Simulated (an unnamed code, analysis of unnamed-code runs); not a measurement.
**AlN (F-43m): V_Al, q = 0**

One charge state (0) of a vacancy in AlN (F-43m), run in a cell of 54 host atoms with 1 Al taken out.

Method: plane-wave PAW DFT, PBE; relaxation and single points of a defect supercell, in the unnamed code.

### 1. Set-up

The cell holds 53 atoms: 26 Al and 27 N. Cell: a = 9.339 Å, b = 9.339 Å, c = 9.339 Å, α = 60.0°, β = 60.0°, γ = 60.0°. It derives from AlN (space group F-43m). Nearest the centre at fractional (0.333, 0.667, 0.667): N30 at 1.91 Å, N18 at 1.91 Å, N35 at 1.91 Å, N34 at 1.91 Å, Al29 at 3.11 Å, Al25 at 3.11 Å, Al17 at 3.11 Å, Al21 at 3.11 Å.

Structure file:

```xyz
53
Lattice="0.0000 6.6037 6.6037 6.6037 0.0000 6.6037 6.6037 6.6037 0.0000" Properties=species:S:1:pos:R:3 pbc="T T T"
Al    0.0000    0.0000    0.0000
N     1.1006    1.1006    1.1006
Al    2.2012    2.2012    0.0000
N     3.3019    3.3019    1.1006
Al    4.4025    4.4025    0.0000
N     5.5031    5.5031    1.1006
Al    2.2012    0.0000    2.2012
N     3.3019    1.1006    3.3019
Al    4.4025    2.2012    2.2012
N     5.5031    3.3019    3.3019
Al    6.6037    4.4025    2.2012
N     7.7044    5.5031    3.3019
Al    4.4025    0.0000    4.4025
N     5.5031    1.1006    5.5031
Al    6.6037    2.2012    4.4025
N     7.7044    3.3019    5.5031
Al    8.8050    4.4025    4.4025
N     9.9056    5.5031    5.5031
Al    0.0000    2.2012    2.2012
N     1.1006    3.3019    3.3019
Al    2.2012    4.4025    2.2012
N     3.3019    5.5031    3.3019
Al    4.4025    6.6037    2.2012
N     5.5031    7.7044    3.3019
Al    2.2012    2.2012    4.4025
N     3.3019    3.3019    5.5031
Al    4.4025    4.4025    4.4025
N     5.5031    5.5031    5.5031
Al    6.6037    6.6037    4.4025
N     7.7044    7.7044    5.5031
Al    4.4025    2.2012    6.6037
N     5.5031    3.3019    7.7044
Al    6.6037    4.4025    6.6037
N     7.7044    5.5031    7.7044
N     9.9056    7.7044    7.7044
Al    0.0000    4.4025    4.4025
N     1.1006    5.5031    5.5031
Al    2.2012    6.6037    4.4025
N     3.3019    7.7044    5.5031
Al    4.4025    8.8050    4.4025
N     5.5031    9.9056    5.5031
Al    2.2012    4.4025    6.6037
N     3.3019    5.5031    7.7044
Al    4.4025    6.6037    6.6037
N     5.5031    7.7044    7.7044
Al    6.6037    8.8050    6.6037
N     7.7044    9.9056    7.7044
Al    4.4025    4.4025    8.8050
N     5.5031    5.5031    9.9056
Al    6.6037    6.6037    8.8050
N     7.7044    7.7044    9.9056
Al    8.8050    8.8050    8.8050
N     9.9056    9.9056    9.9056
```

Screening for the image-charge correction: ε∞ = 4.64, ε0 = 8.51, computed on the host (DFPT, PBEsol, on the r2SCAN cell), and a cell off the functional's own equilibrium shifts the ionic part.

The cell's shortest repeat is 9.3 Å.

Spin is on, and the cell's moment is fixed at 1 μB.

### 2. Relaxing the atoms, PBE

Random displacements of about 0.05 Å break the site symmetry at the start, so that the relaxation can reach a distorted minimum if there is one. Forces are taken at the zone centre alone. The electron count is odd, so at least one spin is unpaired; this run locks the moment at 1 μB.

The input, q0_M1.relax_smeared/input.yaml:

```yaml
crystal:
  lattice:
    - [0.0, 6.60374937, 6.60374937]
    - [6.60374937, 0.0, 6.60374937]
    - [6.60374937, 6.60374937, 0.0]
  atoms:
    - { symbol: Al, position: [0.0, 0.0, 0.0] }
    - { symbol: "N", position: [0.08333333, 0.08333333, 0.08333333] }
    - { symbol: Al, position: [0.0, 0.0, 0.33333333] }
    - { symbol: "N", position: [0.08333333, 0.08333333, 0.41666667] }
    - { symbol: Al, position: [0.0, 0.0, 0.66666667] }
    - { symbol: "N", position: [0.08333333, 0.08333333, 0.75] }
    - { symbol: Al, position: [0.0, 0.33333333, 0.0] }
    - { symbol: "N", position: [0.08333333, 0.41666667, 0.08333333] }
    - { symbol: Al, position: [0.0, 0.33333333, 0.33333333] }
    - { symbol: "N", position: [0.08333333, 0.41666667, 0.41666667] }
    - { symbol: Al, position: [0.0, 0.33333333, 0.66666667] }
    - { symbol: "N", position: [0.08333333, 0.41666667, 0.75] }
    - { symbol: Al, position: [0.0, 0.66666667, 0.0] }
    - { symbol: "N", position: [0.08333333, 0.75, 0.08333333] }
    - { symbol: Al, position: [0.0, 0.66666667, 0.33333333] }
    - { symbol: "N", position: [0.08333333, 0.75, 0.41666667] }
    - { symbol: Al, position: [0.0, 0.66666667, 0.66666667] }
    - { symbol: "N", position: [0.08333333, 0.75, 0.75] }
    - { symbol: Al, position: [0.33333333, 0.0, 0.0] }
    - { symbol: "N", position: [0.41666667, 0.08333333, 0.08333333] }
    - { symbol: Al, position: [0.33333333, 0.0, 0.33333333] }
    - { symbol: "N", position: [0.41666667, 0.08333333, 0.41666667] }
    - { symbol: Al, position: [0.33333333, 0.0, 0.66666667] }
    - { symbol: "N", position: [0.41666667, 0.08333333, 0.75] }
    - { symbol: Al, position: [0.33333333, 0.33333333, 0.0] }
    - { symbol: "N", position: [0.41666667, 0.41666667, 0.08333333] }
    - { symbol: Al, position: [0.33333333, 0.33333333, 0.33333333] }
    - { symbol: "N", position: [0.41666667, 0.41666667, 0.41666667] }
    - { symbol: Al, position: [0.33333333, 0.33333333, 0.66666667] }
    - { symbol: "N", position: [0.41666667, 0.41666667, 0.75] }
    - { symbol: Al, position: [0.33333333, 0.66666667, 0.0] }
    - { symbol: "N", position: [0.41666667, 0.75, 0.08333333] }
    - { symbol: Al, position: [0.33333333, 0.66666667, 0.33333333] }
    - { symbol: "N", position: [0.41666667, 0.75, 0.41666667] }
    - { symbol: "N", position: [0.41666667, 0.75, 0.75] }
    - { symbol: Al, position: [0.66666667, 0.0, 0.0] }
    - { symbol: "N", position: [0.75, 0.08333333, 0.08333333] }
    - { symbol: Al, position: [0.66666667, 0.0, 0.33333333] }
    - { symbol: "N", position: [0.75, 0.08333333, 0.41666667] }
    - { symbol: Al, position: [0.66666667, 0.0, 0.66666667] }
    - { symbol: "N", position: [0.75, 0.08333333, 0.75] }
    - { symbol: Al, position: [0.66666667, 0.33333333, 0.0] }
    - { symbol: "N", position: [0.75, 0.41666667, 0.08333333] }
    - { symbol: Al, position: [0.66666667, 0.33333333, 0.33333333] }
    - { symbol: "N", position: [0.75, 0.41666667, 0.41666667] }
    - { symbol: Al, position: [0.66666667, 0.33333333, 0.66666667] }
    - { symbol: "N", position: [0.75, 0.41666667, 0.75] }
    - { symbol: Al, position: [0.66666667, 0.66666667, 0.0] }
    - { symbol: "N", position: [0.75, 0.75, 0.08333333] }
    - { symbol: Al, position: [0.66666667, 0.66666667, 0.33333333] }
    - { symbol: "N", position: [0.75, 0.75, 0.41666667] }
    - { symbol: Al, position: [0.66666667, 0.66666667, 0.66666667] }
    - { symbol: "N", position: [0.75, 0.75, 0.75] }
  host:
    repeats: [3, 3, 3]
    atoms:
      - { symbol: Al, position: [0.0, 0.0, 0.0] }
      - { symbol: "N", position: [0.25, 0.25, 0.25] }
basis:
  ecutwfc: 420
  xc_grid: 2
hamiltonian:
  xc: pbe
  pseudopotentials: { kind: paw, paw: { folder: soft_1 } }
kpoints:
  mp_grid: { grid: [1, 1, 1] }
magnetization:
  spin_polarized: true
  initial_magnetization: 1
  spin_locking: { lock_magnetization: hard }
scf:
  occupations: { method: fermi_dirac, width: 0.01 }
  max_iter: 80
output:
  forces: true
  charged_corrections:
    epsilon: 4.64
    static_epsilon: 8.51
    defect_position: [0.333333, 0.666667, 0.666667]
relax:
  f_tol: 0.01
  max_steps: 80
  random_displacement: { amplitude: 0.05, seed: 6628 }
checkpoint:
  write: "../q0_M1.relax_smeared.run"
  compress: false
  write_wavefunctions: true
  write_every: 100000
```

On the command line:

```sh
dft run input.yaml --threads 4 --pin off --max-ram 7536MiB --backend cpu --events-out ev --progress --plain --runs-dir out
```

Numbers of over 12 decimals in the logs are rounded to 6 here.

The program printed:

```text
[... repeated set-up lines and file paths are left out, and long positions are rounded to six places ...]
Engine: dft, aarch64-unknown-linux-gnu
Pseudopotentials: kind: paw
Pseudopotential: Al, paw, valence charge 3, recommended cutoff 420 eV (normal), soft_1/Al.paw
Pseudopotential: N, paw, valence charge 5, recommended cutoff 420 eV (normal), soft_1/N.paw
Functional definition: PBE
  parameter kappa = 0.804
  parameter beta = 0.066725
  exchange = pbe_x(kappa = kappa, mu = beta*pi^2/3)
  correlation = pbe_c(beta = beta)
Crystal: 53 atoms, lattice volume = 575.972 Å³
Basis set: ecut = 420 eV, 11191 PW (Γ), exchange–correlation on 128×128×128 points (8 copies of the dense FFT grid, shifted against one another)
Bands: 160, of which v1, the nominal top of the filled ones, is band 107 counted from 1 (106 counted from 0)
Symmetry: 1 space group operations
k-points: 1
Non-local potential: Al, projectors of the file, l = 0: 2, l = 1: 2, l = 2: 1
Non-local potential: N, projectors of the file, l = 0: 2, l = 1: 2, l = 2: 1
PAW form: soft (Blöchl's): semilocal exchange-correlation on the pseudo side does not see the compensation charge
PAW one-centre angular grid: Al, 110 points (default); XC on 64 Gauss nodes
PAW one-centre angular grid: N, 110 points (default); XC on 64 Gauss nodes
Initial density: superposition of atomic densities (chi_scale 0.1, normalization cell, long waves kept (reshape's long-wave potential 0.14 eV rms))
Starting moments: Σ|m| = 1 μB on 53 of 53 sites
Initial wavefunctions: pseudopotential atomic-orbital guess
Functional: x = pbe(κ = 0.804, μ = 0.219515), c = pbe(β = 0.066725)
SCF iter   1: F=—  HF=-24438.394010 eV  |F-HF|=—  |Δ(HF+E_count)|=         —  Δρ=6.99e-2 (↑6.91e-2 ↓6.99e-2)  dr2=1.36e2  dr2_m=3.47e-1  M=1.000 μB ∫|m|=1.021 μB  β_m=0.30  ethr=3.10e-3  ⟨swp⟩=6.0  Hψ=1378  notcnv=0  defer=50
preconditioner: auto → Resta (q_TF=auto, 2.311 Å⁻¹)  ε∞=3.7  [insulator: Δε(μ)=0.112 eV  Ē_g=13.726 eV  σ=0.010 eV  W_gap=0.99  n_scr=112 (ndim 8)  ℏωp=22.6 eV  f_vac=0.000  D(μ)=0.97/eV (n_scr^D=0)  ε∞_Penn≈3.7]
spin=Collinear: Resta preconditioning applied to the charge; magnetization (m = ρ↑ − ρ↓) channel mixes plain (no charge-response kernel on spin).
SCF iter   2: F=—  HF=-24410.154396 eV  |F-HF|=—  |Δ(HF+E_count)|=    2.82e1  Δρ=3.88e-2 (↑3.88e-2 ↓3.88e-2)  dr2=4.46e1  dr2_m=1.76e-1  M=1.000 μB ∫|m|=1.070 μB  β_m=0.40  ethr=3.10e-3  ⟨swp⟩=3.0  Hψ=612  notcnv=0  defer=90
SCF iter   3: F=—  HF=-24404.866303 eV  |F-HF|=—  |Δ(HF+E_count)|=    5.29e0  Δρ=3.07e-2 (↑3.02e-2 ↓3.07e-2)  dr2=2.74e1  dr2_m=5.14e-2  M=1.000 μB ∫|m|=1.109 μB  β_m=0.36  ethr=3.10e-3  ⟨swp⟩=3.0  Hψ=615  notcnv=0  defer=90
SCF iter   4: F=—  HF=-24401.172545 eV  |F-HF|=—  |Δ(HF+E_count)|=    3.69e0  Δρ=1.90e-2 (↑1.85e-2 ↓1.90e-2)  dr2=8.21e0  dr2_m=9.71e-2  M=1.000 μB ∫|m|=1.460 μB  β_m=0.64  ethr=3.10e-3  ⟨swp⟩=2.5  Hψ=459  notcnv=0  defer=90
SCF iter   5: F=—  HF=-24401.789296 eV  |F-HF|=—  |Δ(HF+E_count)|=   6.17e-1  Δρ=2.58e-2 (↑1.70e-2 ↓2.58e-2)  dr2=1.51e1  dr2_m=2.86e-1  M=1.000 μB ∫|m|=1.155 μB  β_m=0.49  ethr=3.10e-3  ⟨swp⟩=2.5  Hψ=547  notcnv=0  defer=90
SCF iter   6: F=—  HF=-24401.045934 eV  |F-HF|=—  |Δ(HF+E_count)|=   7.43e-1  Δρ=1.68e-2 (↑1.68e-2 ↓1.51e-2)  dr2=8.80e0  dr2_m=2.24e-2  M=1.000 μB ∫|m|=1.437 μB  β_m=0.46  ethr=3.10e-3  ⟨swp⟩=2.0  Hψ=328  notcnv=0  defer=90
SCF iter   7: F=—  HF=-24400.445024 eV  |F-HF|=—  |Δ(HF+E_count)|=   6.01e-1  Δρ=8.08e-3 (↑7.46e-3 ↓8.08e-3)  dr2=1.22e0  dr2_m=1.05e-1  M=1.000 μB ∫|m|=2.069 μB  β_m=0.67  ethr=3.10e-3  ⟨swp⟩=2.0  Hψ=371  notcnv=0  defer=90
SCF iter   8: F=—  HF=-24400.505258 eV  |F-HF|=—  |Δ(HF+E_count)|=   6.02e-2  Δρ=5.56e-3 (↑5.56e-3 ↓4.85e-3)  dr2=3.71e-1  dr2_m=9.69e-2  M=1.000 μB ∫|m|=2.327 μB  β_m=0.81  ethr=5.73e-4  ⟨swp⟩=2.0  Hψ=234  notcnv=0  defer=90
SCF iter   9: F=—  HF=-24400.646640 eV  |F-HF|=—  |Δ(HF+E_count)|=   1.41e-1  Δρ=4.18e-3 (↑4.18e-3 ↓2.92e-3)  dr2=2.63e-1  dr2_m=2.25e-2  M=1.000 μB ∫|m|=2.628 μB  β_m=0.74  ethr=1.74e-4  ⟨swp⟩=3.0  Hψ=438  notcnv=0  defer=90
SCF iter  10: F=—  HF=-24400.623782 eV  |F-HF|=—  |Δ(HF+E_count)|=   2.29e-2  Δρ=3.66e-3 (↑1.12e-3 ↓3.66e-3)  dr2=7.41e-2  dr2_m=2.37e-2  M=1.000 μB ∫|m|=2.567 μB  β_m=0.83  ethr=1.24e-4  ⟨swp⟩=2.0  Hψ=502  notcnv=0  defer=90
SCF iter  11: F=—  HF=-24400.676736 eV  |F-HF|=—  |Δ(HF+E_count)|=   5.30e-2  Δρ=2.56e-3 (↑2.46e-3 ↓2.56e-3)  dr2=5.64e-2  dr2_m=2.31e-2  M=1.000 μB ∫|m|=2.782 μB  β_m=0.30  ethr=3.48e-5  ⟨swp⟩=3.0  Hψ=460  notcnv=0  defer=90
SCF iter  12: F=—  HF=-24400.697001 eV  |F-HF|=—  |Δ(HF+E_count)|=   2.03e-2  Δρ=2.20e-3 (↑2.20e-3 ↓1.44e-3)  dr2=3.87e-2  dr2_m=1.15e-2  M=1.000 μB ∫|m|=2.848 μB  β_m=0.67  ethr=2.65e-5  ⟨swp⟩=2.5  Hψ=496  notcnv=0  defer=90
SCF iter  13: F=—  HF=-24400.714835 eV  |F-HF|=—  |Δ(HF+E_count)|=   1.78e-2  Δρ=1.39e-3 (↑1.39e-3 ↓1.28e-3)  dr2=4.35e-2  dr2_m=2.16e-3  M=1.000 μB ∫|m|=2.878 μB  β_m=0.76  ethr=1.82e-5  ⟨swp⟩=3.0  Hψ=439  notcnv=0  defer=90
SCF iter  14: F=—  HF=-24400.707734 eV  |F-HF|=—  |Δ(HF+E_count)|=   7.10e-3  Δρ=1.70e-3 (↑1.70e-3 ↓4.43e-4)  dr2=3.35e-2  dr2_m=3.38e-3  M=1.000 μB ∫|m|=2.834 μB  β_m=0.74  ethr=1.82e-5  ⟨swp⟩=2.5  Hψ=419  notcnv=0  defer=90
[...]
SCF iter  21: F=-24400.709744 eV  HF=-24400.709745 eV  |F-HF|=7.37e-7  |Δ(HF+E_count)|=   1.92e-7  Δρ=6.99e-6 (↑4.58e-6 ↓6.99e-6)  dr2=9.31e-7  dr2_m=5.46e-8  M=1.000 μB ∫|m|=2.863 μB  ethr=1.10e-9  ⟨swp⟩=4.0  Hψ=793  notcnv=0
SCF 1 converged in 21 iterations: F = -24400.709744 eV  dr2 = 9.31e-7
  greatest PAW one-centre occupation: 0.811 electrons in one spin orbital (limit 2), on the N atom at site 33 (counted from 0), in its partial waves of l = 0
relax step   1: F+E_penalty+E_count = -24400.70974426 eV  Δ(F+E_penalty+E_count) = +0.000e0 eV  max|allowed force component| = 2.081e0 eV/Å  Δτ_max = 0.0000 Å  (21 SCF iters, dr2 threshold 2.50e-6 eV, accepted)
[...]
relax step   2: F+E_penalty+E_count = -24402.51922043 eV  Δ(F+E_penalty+E_count) = -1.809e0 eV  max|allowed force component| = 1.012e0 eV/Å  Δτ_max = 0.1954 Å  (7 SCF iters, dr2 threshold 1.00e-4 eV, accepted)
relax step   3: F+E_penalty+E_count = -24403.03846521 eV  Δ(F+E_penalty+E_count) = -5.192e-1 eV  max|allowed force component| = 3.483e-1 eV/Å  Δτ_max = 0.1681 Å  (8 SCF iters, dr2 threshold 6.40e-5 eV, accepted)
relax step   4: F+E_penalty+E_count = -24403.05698697 eV  Δ(F+E_penalty+E_count) = -1.852e-2 eV  max|allowed force component| = 1.747e-1 eV/Å  Δτ_max = 0.0962 Å  (7 SCF iters, dr2 threshold 1.44e-5 eV, accepted)
relax step   5: F+E_penalty+E_count = -24403.06468239 eV  Δ(F+E_penalty+E_count) = -7.695e-3 eV  max|allowed force component| = 9.898e-3 eV/Å  Δτ_max = 0.0327 Å  (7 SCF iters, dr2 threshold 3.61e-6 eV, accepted)
relax step   6: F+E_penalty+E_count = -24403.06468248 eV  Δ(F+E_penalty+E_count) = -8.693e-8 eV  max|allowed force component| = 1.000e-2 eV/Å  Δτ_max = 0.0000 Å  (3 SCF iters, accepted)
[...]
relax step   7: F+E_penalty+E_count = -24403.06471894 eV  Δ(F+E_penalty+E_count) = -3.646e-5 eV  max|allowed force component| = 2.285e-3 eV/Å  Δτ_max = 0.0016 Å  (6 SCF iters, accepted)
NSCF: frozen V_eff on 1 k-points
the band table was solved once a step of the walk had ended and its energy, with any forces and stress, was formed, with the checks that follow a solve (1637 applications of the Hamiltonian). They found nothing against the state; [...]
SCF converged after 6 iterations
Stability checked in part: among states of this total moment the steps that led to this state did not find it unstable. No probe was made; neither looks for a lower state of another moment (fixed_total_moment; see scf.lower_state_search)
Magnetization: 1.0000 μB (107.0000 up, 106.0000 down)
Absolute magnetization: 2.8983 μB (∫|ρ↑−ρ↓|, with the PAW one-centre terms)
Spin contamination: 1.0115 ħ² per cell (⟨S²⟩ above its minimum at these occupations)
Per-site moments (μB) at R_I (Å): [(5.292248440172608e-5, 0.786902), (-6.461260079513043e-5, 0.786196), (-2.2928686858731127e-5, 0.786550), [... 50 left out ...]
Free energy (F): -24403.064719 eV
Harris-Foulkes:  -24403.064719 eV  (|F-HF|=8.08e-10)
Internal energy: -24403.064719 eV  (E = F + TS)
E sigma→0 (E₀):  -24403.064719 eV
Fermi energy:    7.302052 (↑ 7.211798, ↓ 7.354649) eV
--- Per-component energies (eV) ---
  E_band       = 310.278631
  E_kinetic    = 4192.814053
  E_local      = -5945.923607  (includes V_loc(G=0)·N_el)
  E_nonlocal   = 1190.409931
  E_hartree    = 2181.315022
  E_xc         = -2625.299754
  E_vxc        = -2844.083089  (∫ρ·V_xc dr)
  E_paw        = -15671.624491  (= ΣΔE_a)
  E_vpaw       = -645.591538  (= ΣTr[D̂ρ^β])
  E_aug_tail   = 0.023084  (compensation charges beyond the density's cutoff)
  E_ewald      = -7724.778955
  E_smearing   = -0.000000  (= −TS)
  E_closure    = -0.000000  (closes the sum)
  Σ components = -24403.064719   (vs F -24403.064719, Δ=0.00e0)
--- Forces (eV/Å), atoms counted from 1 ---
  atom   1  Al    -0.00057445     0.00029819    -0.00022872
  atom   2  N      0.00067898     0.00018540     0.00001725
  [... 10 atoms left out ...]
  atom  13  Al    -0.00091495     0.00227608     0.00116586
  [... 4 atoms left out ...]
  atom  18  N     -0.00005393     0.00010470     0.00009598
  [... 4 atoms left out ...]
  atom  23  Al    -0.00037070    -0.00109662     0.00012441
  [... 1 atom left out ...]
  atom  25  Al     0.00004345     0.00071993    -0.00026254
  [... 4 atoms left out ...]
  atom  30  N      0.00043051    -0.00091510     0.00067393
  atom  31  Al    -0.00116265     0.00024063     0.00044407
  [... 2 atoms left out ...]
  atom  34  N      0.00037130     0.00045140     0.00052032
  atom  35  N     -0.00080311    -0.00114281    -0.00005505
  [... 10 atoms left out ...]
  atom  46  Al    -0.00020554     0.00023713     0.00144070
  [... 5 atoms left out ...]
  atom  52  Al    -0.00054202    -0.00035337    -0.00010906
  [... 1 atom left out ...]
  max |Σ_I F_I| component: 5.00e-5 eV/Å
--- Band table (eV) ---
  k-point 0 ↑: bands = ["-8.3903", "-7.1334", "-7.1321", "-7.1320", [... 152 left out ...] "16.8432", "16.9335", "16.9336", "16.9387"]
  k-point 0 ↓: bands = ["-8.3735", "-7.2205", "-7.0822", "-7.0822", [... 152 left out ...] "16.8309", "16.9345", "16.9540", "16.9541"]
--- Relaxed structure (7 steps of the walk, 7 accepted, 0 SCFs on fresh bases) ---
  F+E_penalty+E_count = -24403.06471894 eV   max|allowed force component| = 2.285e-3 eV/Å
  atoms:
    - { symbol: Al, position: [-1.606574627295766e-5, 0.000198, 0.000132] }
    - { symbol: N, position: [0.083095, 0.083656, 0.083752] }
    [... 10 atoms left out ...]
    - { symbol: Al, position: [0.000640, 0.665755, 0.002010] }
    [... 4 atoms left out ...]
    - { symbol: N, position: [0.051800, 0.761008, 0.760333] }
    [... 4 atoms left out ...]
    - { symbol: Al, position: [0.331413, 0.002598, 0.665616] }
    [... 1 atom left out ...]
    - { symbol: Al, position: [0.331872, 0.334543, 0.002003] }
    [... 4 atoms left out ...]
    - { symbol: N, position: [0.427162, 0.385632, 0.760341] }
    - { symbol: Al, position: [0.331858, 0.665745, 0.002038] }
    [... 2 atoms left out ...]
    - { symbol: N, position: [0.428929, 0.762827, 0.379575] }
    - { symbol: N, position: [0.427159, 0.761005, 0.760369] }
    [... 10 atoms left out ...]
    - { symbol: Al, position: [0.668750, 0.334530, 0.665595] }
    [... 5 atoms left out ...]
    - { symbol: Al, position: [0.668750, 0.665258, 0.665604] }
    [... 1 atom left out ...]
```

It took 31 s on 4 threads of Arm Neoverse V2, shared host; peak memory 0.85 GiB.

Step by step:

| step | energy less that of the first step (eV) | largest force component (eV/Å) |
| --- | --- | --- |
| 1 | 0.0000 | 2.0814 |
| 2 | -1.8095 | 1.0120 |
| 3 | -2.3287 | 0.3483 |
| 4 | -2.3472 | 0.1747 |
| 5 | -2.3549 | 0.0099 |
| 6 | -2.3549 | 0.0100 |
| 7 | -2.3550 | 0.0023 |

The atoms that moved most (Å, from the sites as typed, ahead of the random displacement, the mean shift of all atoms taken out):

| atom | dx | dy | dz | length |
| --- | --- | --- | --- | --- |
| N34 | -0.164 | -0.164 | 0.164 | 0.284 |
| N35 | 0.138 | 0.138 | 0.140 | 0.240 |
| N30 | -0.140 | 0.138 | -0.138 | 0.240 |
| N18 | 0.138 | -0.140 | -0.138 | 0.240 |
| Al21 | 0.030 | -0.017 | 0.017 | 0.039 |
| Al33 | -0.017 | -0.017 | -0.031 | 0.039 |
| Al50 | -0.017 | 0.030 | 0.017 | 0.038 |
| Al52 | -0.020 | 0.007 | 0.002 | 0.021 |

The largest force component ends at 0.0023 eV/Å, within the tolerance of 0.01 eV/Å. The energy fell by 2.35 eV, counted from the randomly displaced start.

The atoms nearest to the centre after the run:

| atom | distance (Å) |
| --- | --- |
| N30 | 2.143 |
| N18 | 2.147 |
| N35 | 2.149 |
| N34 | 2.189 |
| Al29 | 3.116 |
| Al25 | 3.117 |
| Al46 | 3.117 |
| Al17 | 3.118 |
| Al13 | 3.119 |
| Al31 | 3.121 |
| Al52 | 3.121 |
| Al5 | 3.122 |
| Al23 | 3.123 |
| Al33 | 3.135 |
| Al50 | 3.136 |
| Al21 | 3.139 |

[end of part 1 of 2]

[Logs are printed without paths, hosts, clocks, repeated set-up lines and the standing remarks that a program may print on its own settings, such as how far it seeks lower states.]

[Hosts, paths, dates, database ids (printed as entryN), source tags and the programs' standing remarks are cut or masked in the printed files.]

[A defect's name tells the site on which it was built; relaxed atoms can leave that site.]

[For some hosts the program warned that the k-mesh of the response run may be too coarse for force constants and the static dielectric constant; such warnings are not shown here.]
